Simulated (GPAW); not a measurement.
# CsGeCl3 (R3m): dielectric function, part 2 of 2

Aim: the dielectric function of CsGeCl3 (R3m), with and without local fields.

GPAW 26.7.0; LDA and many-body steps on it, plane waves.

So far. Step 4 (ALDA response): The static value is 3.90. Step 5 (RPA response, local-field cutoff (6×6×6 mesh, 216 …): The static value is 3.69.

**6. RPA response, fewer bands (6×6×6 mesh, 22 bands, screening to 50 eV, broadening 0.2 eV)**

Level of this step: linear response, RPA, on LDA, plane waves, PAW (GPAW).

The input, run.py:

```python
import json
import numpy as np
from gpaw.mpi import world
from gpaw.response.df import DielectricFunction

df = DielectricFunction('full.gpw',
    ecut=50,
    nbands=22,
    eta=0.2,
    frequencies={'type': 'nonlinear', 'domega0': 0.05, 'omega2': 10.0},
    intraband=False,
    txt='df.txt')
res = {'optical': {}, 'eels': []}
for d in 'xz':
    y0, y = df.get_dielectric_function(direction=d, xc='RPA', filename=None)
    res['optical'][d] = [y0.real, y0.imag, y.real, y.imag]
res['w'] = df.get_frequencies()
for q_c in []:
    res['eels'].append(df.get_eels_spectrum(q_c=q_c, xc='RPA', filename=None))

if world.rank == 0:
    with open('result.json', 'w') as f:
        json.dump(res, f, default=lambda x: x.tolist())
```

On the command line:

```console
> mpirun -n 8 gpaw python run.py
```

Numbers of over 12 decimals in the logs are rounded to 6 here.

What it wrote:

```text
Using integrator: PointIntegrator
NonLinearFrequencyDescriptor(from 0.000 to 27.020 eV, 256 points)
Nonperiodic BCs:  [False False False]
Using integrator: PointIntegrator
NonLinearFrequencyDescriptor(from 0.000 to 27.020 eV, 256 points)
Nonperiodic BCs:  [False False False]

Calculating chi0 body with:
    Ground state adapter containing:
    Number of spins: 1
    Number of kpoints: 216
    Number of irreducible kpoints: 32
    Number of completely occupied states: 17
    Number of partially occupied states: 17
    Occupied states memory: 5.105759 M / cpu

[...]
Ground state adapter containing:
    Number of spins: 1
    Number of kpoints: 216
    Number of irreducible kpoints: 32
    Number of completely occupied states: 17
    Number of partially occupied states: 17
    Occupied states memory: 5.105759 M / cpu

    Linear response parametrization:
    Number of frequency points: 256
    Planewave cutoff: 50.0
    Number of bands: 22
    Number of planewaves: 123
    Broadening (eta): 0.2
Integrating chi0 head and wings.

Symmetries of q_c:
    Direct symmetries (Uq -> q): 6
    Indirect symmetries (TUq -> q): 6
In total 12 allowed symmetries.

  [... matrices ...]
32 groups of equivalent kpoints. 85.185185% reduction.

Integral kind: spectral function wings
```

The job ended after 5.1 s (8 MPI ranks of Arm Neoverse V1, shared host; peak memory 2.8 GiB; 40 s of CPU time).

Numbers from this step:

* ε at zero frequency: 3.061
* the same without local fields: 3.372

**7. RPA response, scissors (6×6×6 mesh, 216 bands, screening to 50 eV, broadening 0.2 eV)**

Changes to run.py since step 6:

```diff
@@ -7,3 +7,3 @@
     ecut=50,
-    nbands=22,
+    nbands=216,
     eta=0.2,
@@ -11,2 +11,3 @@
     intraband=False,
+    eshift=0.5,
     txt='df.txt')
```

On the command line:

```console
> mpirun -n 8 gpaw python run.py
```

What it wrote:

```text
Using integrator: PointIntegrator
NonLinearFrequencyDescriptor(from 0.000 to 83.949 eV, 376 points)
Nonperiodic BCs:  [False False False]
Using integrator: PointIntegrator
NonLinearFrequencyDescriptor(from 0.000 to 83.949 eV, 376 points)
Nonperiodic BCs:  [False False False]

Calculating chi0 body with:
    Ground state adapter containing:
    Number of spins: 1
    Number of kpoints: 216
    Number of irreducible kpoints: 32
    Number of completely occupied states: 17
    Number of partially occupied states: 17
    Occupied states memory: 5.105759 M / cpu

[...]
Number of spins: 1
    Number of kpoints: 216
    Number of irreducible kpoints: 32
    Number of completely occupied states: 17
    Number of partially occupied states: 17
    Occupied states memory: 5.105759 M / cpu

    Linear response parametrization:
    Number of frequency points: 376
    Planewave cutoff: 50.0
    Number of bands: 216
    Number of planewaves: 123
    Broadening (eta): 0.2
Integrating chi0 head and wings.

Symmetries of q_c:
    Direct symmetries (Uq -> q): 6
    Indirect symmetries (TUq -> q): 6
In total 12 allowed symmetries.

  [... matrices ...]
32 groups of equivalent kpoints. 85.185185% reduction.

Integral kind: spectral function wings
```

Wall time 17 s (8 MPI ranks); peak memory 4.3 GiB; 2.3 min of CPU time.

Numbers from this step:

```yaml
eps_at_zero_frequency: 3.502
the_same_without_local_fields: 4.138
```

The static value is 3.50.

The ε₂ has structure finer than the step of the table below, so its rows give means over 1 eV, whole bins alone (the curve runs from 0 to 39.8 eV). Peaks (eV: height): xx, no local fields 3.8: 3.22, 4.6: 2.83, 8.4: 3.48, 14.6: 2.93; xx, local fields 3.8: 2.50, 4.6: 2.39, 7.4: 2.60, 13.4: 1.73; zz, no local fields 3.8: 2.89, 7.6: 3.22, 13.6: 3.10; zz, local fields 3.8: 2.34, 7.8: 2.42, 12.0: 1.76.

RPA, broadening 0.2 eV. The ε₂ by photon energy; means over each step:

| photon energy (eV) | xx, no local fields | xx, local fields | zz, no local fields | zz, local fields |
| --- | --- | --- | --- | --- |
| 1 | 0.0581 | 0.0459 | 0.0559 | 0.0454 |
| 2 | 0.323 | 0.255 | 0.329 | 0.271 |
| 3 | 1.71 | 1.32 | 1.70 | 1.38 |
| 4 | 2.78 | 2.23 | 2.49 | 2.09 |
| 5 | 2.38 | 2.11 | 1.83 | 1.68 |
| 6 | 2.51 | 2.06 | 2.19 | 1.69 |
| 7 | 2.91 | 2.20 | 2.84 | 1.97 |
| 8 | 3.29 | 2.41 | 3.07 | 2.30 |
| 9 | 2.99 | 2.21 | 2.90 | 2.04 |
| 10 | 2.26 | 1.63 | 2.39 | 1.67 |
| 11 | 2.37 | 1.55 | 2.43 | 1.59 |
| 12 | 2.35 | 1.62 | 2.36 | 1.69 |
| 13 | 2.62 | 1.65 | 2.58 | 1.49 |
| 14 | 2.84 | 1.59 | 3.00 | 1.47 |
| 15 | 2.22 | 1.39 | 2.32 | 1.44 |
| 16 | 1.18 | 1.37 | 1.27 | 1.45 |
| 17 | 0.941 | 1.10 | 0.975 | 1.13 |
| 18 | 0.736 | 0.859 | 0.763 | 0.909 |
| 19 | 0.578 | 0.723 | 0.581 | 0.773 |
| 20 | 0.458 | 0.593 | 0.462 | 0.608 |
| 21 | 0.394 | 0.526 | 0.414 | 0.556 |
| 22 | 0.332 | 0.507 | 0.325 | 0.539 |
| 23 | 0.270 | 0.473 | 0.271 | 0.482 |
| 24 | 0.200 | 0.437 | 0.206 | 0.463 |
| 25 | 0.159 | 0.381 | 0.161 | 0.409 |
| 26 | 0.139 | 0.344 | 0.135 | 0.385 |
| 27 | 0.107 | 0.328 | 0.105 | 0.358 |
| 28 | 0.0801 | 0.283 | 0.0772 | 0.292 |
| 29 | 0.0659 | 0.232 | 0.0676 | 0.241 |
| 30 | 0.0577 | 0.206 | 0.0593 | 0.222 |
| 31 | 0.0521 | 0.203 | 0.0537 | 0.210 |
| 32 | 0.0450 | 0.180 | 0.0467 | 0.185 |
| 33 | 0.0377 | 0.143 | 0.0370 | 0.148 |
| 34 | 0.0336 | 0.117 | 0.0329 | 0.114 |
| 35 | 0.0305 | 0.103 | 0.0300 | 0.101 |
| 36 | 0.0253 | 0.0842 | 0.0250 | 0.0811 |
| 37 | 0.0236 | 0.0711 | 0.0240 | 0.0689 |
| 38 | 0.0233 | 0.0659 | 0.0227 | 0.0633 |
| 39 | 0.0211 | 0.0552 | 0.0201 | 0.0509 |

**8. RPA response, unknown integration mode (6×6×6 mesh, 216 bands, screening to 30 eV, broadening 0.2 eV)**

Changes to run.py since step 7:

```diff
@@ -6,3 +6,3 @@
 df = DielectricFunction('full.gpw',
-    ecut=50,
+    ecut=30,
     nbands=216,
@@ -11,3 +11,3 @@
     intraband=False,
-    eshift=0.5,
+    integrationmode='gaussian',
     txt='df.txt')
```

On the command line:

```console
> mpirun -n 8 gpaw python run.py
```

What it wrote:

```text

--- the script ended with ---
ValueError: Integration mode "gaussian" not implemented.
```

Wall time 12 s (8 MPI ranks); peak memory 1.2 GiB.

The run stopped with an error after 12 s.

The program's words: ValueError: Integration mode "gaussian" not implemented.

The fault put into this input: unknown integration mode.

**9. The runs together**

Times are wall times on 8 MPI ranks of Arm Neoverse V1, shared host, good to a factor of about two.

| run | ε(0) | without local fields | time |
| --- | --- | --- | --- |
| RPA response | 3.72 | 4.43 | 100 s |
| ALDA response | 3.90 | 4.43 | 44 s |
| RPA response, local-field cutoff (6×6×6 mesh, 216 bands, screening to 100 eV, broadening 0.2 eV) | 3.69 | 4.43 | 1.7 min |
| RPA response, fewer bands (6×6×6 mesh, 22 bands, screening to 50 eV, broadening 0.2 eV) | 3.06 | 3.37 | 5.1 s |
| RPA response, scissors (6×6×6 mesh, 216 bands, screening to 50 eV, broadening 0.2 eV) | 3.50 | 4.14 | 17 s |

**10. Summary of results**

```
RPA response                                                                                     : ε(0) 3.72
ALDA response                                                                                    : ε(0) 3.90
RPA response, local-field cutoff (6×6×6 mesh, 216 bands, screening to 100 eV, broadening 0.2 eV) : ε(0) 3.69
RPA response, fewer bands (6×6×6 mesh, 22 bands, screening to 50 eV, broadening 0.2 eV)          : ε(0) 3.06
RPA response, scissors (6×6×6 mesh, 216 bands, screening to 50 eV, broadening 0.2 eV)            : ε(0) 3.50
```

In the optical limit the electronic ε(0) is 3.72, against 4.43 without local fields. ALDA response: ε(0) = 3.90. RPA response, local-field cutoff (6×6×6 mesh, 216 bands, screening to 100 eV, broadening 0.2 eV): ε(0) = 3.69. RPA response, fewer bands (6×6×6 mesh, 22 bands, screening to 50 eV, broadening 0.2 eV): ε(0) = 3.06. RPA response, scissors (6×6×6 mesh, 216 bands, screening to 50 eV, broadening 0.2 eV): ε(0) = 3.50. ε(0) converges slowly with a Γ-centred mesh, and this one is not shown settled. Unless a shift is named, the levels are those of the density functional, and only a kernel with a long-range part can bind an exciton.

[Paths, hosts, dates, memory and timing lines, banners, echoed tables and standing remarks are left out of the program output.]

[Logs are printed without paths, hosts, clocks, repeated set-up lines and the standing remarks that a program may print on its own settings, such as how far it seeks lower states.]

[Runs of the session that timed out or met a known fault of the program may be left out.]

[Hosts, paths, dates, database ids (printed as entryN), source tags and the programs' standing remarks are cut or masked in the printed files.]
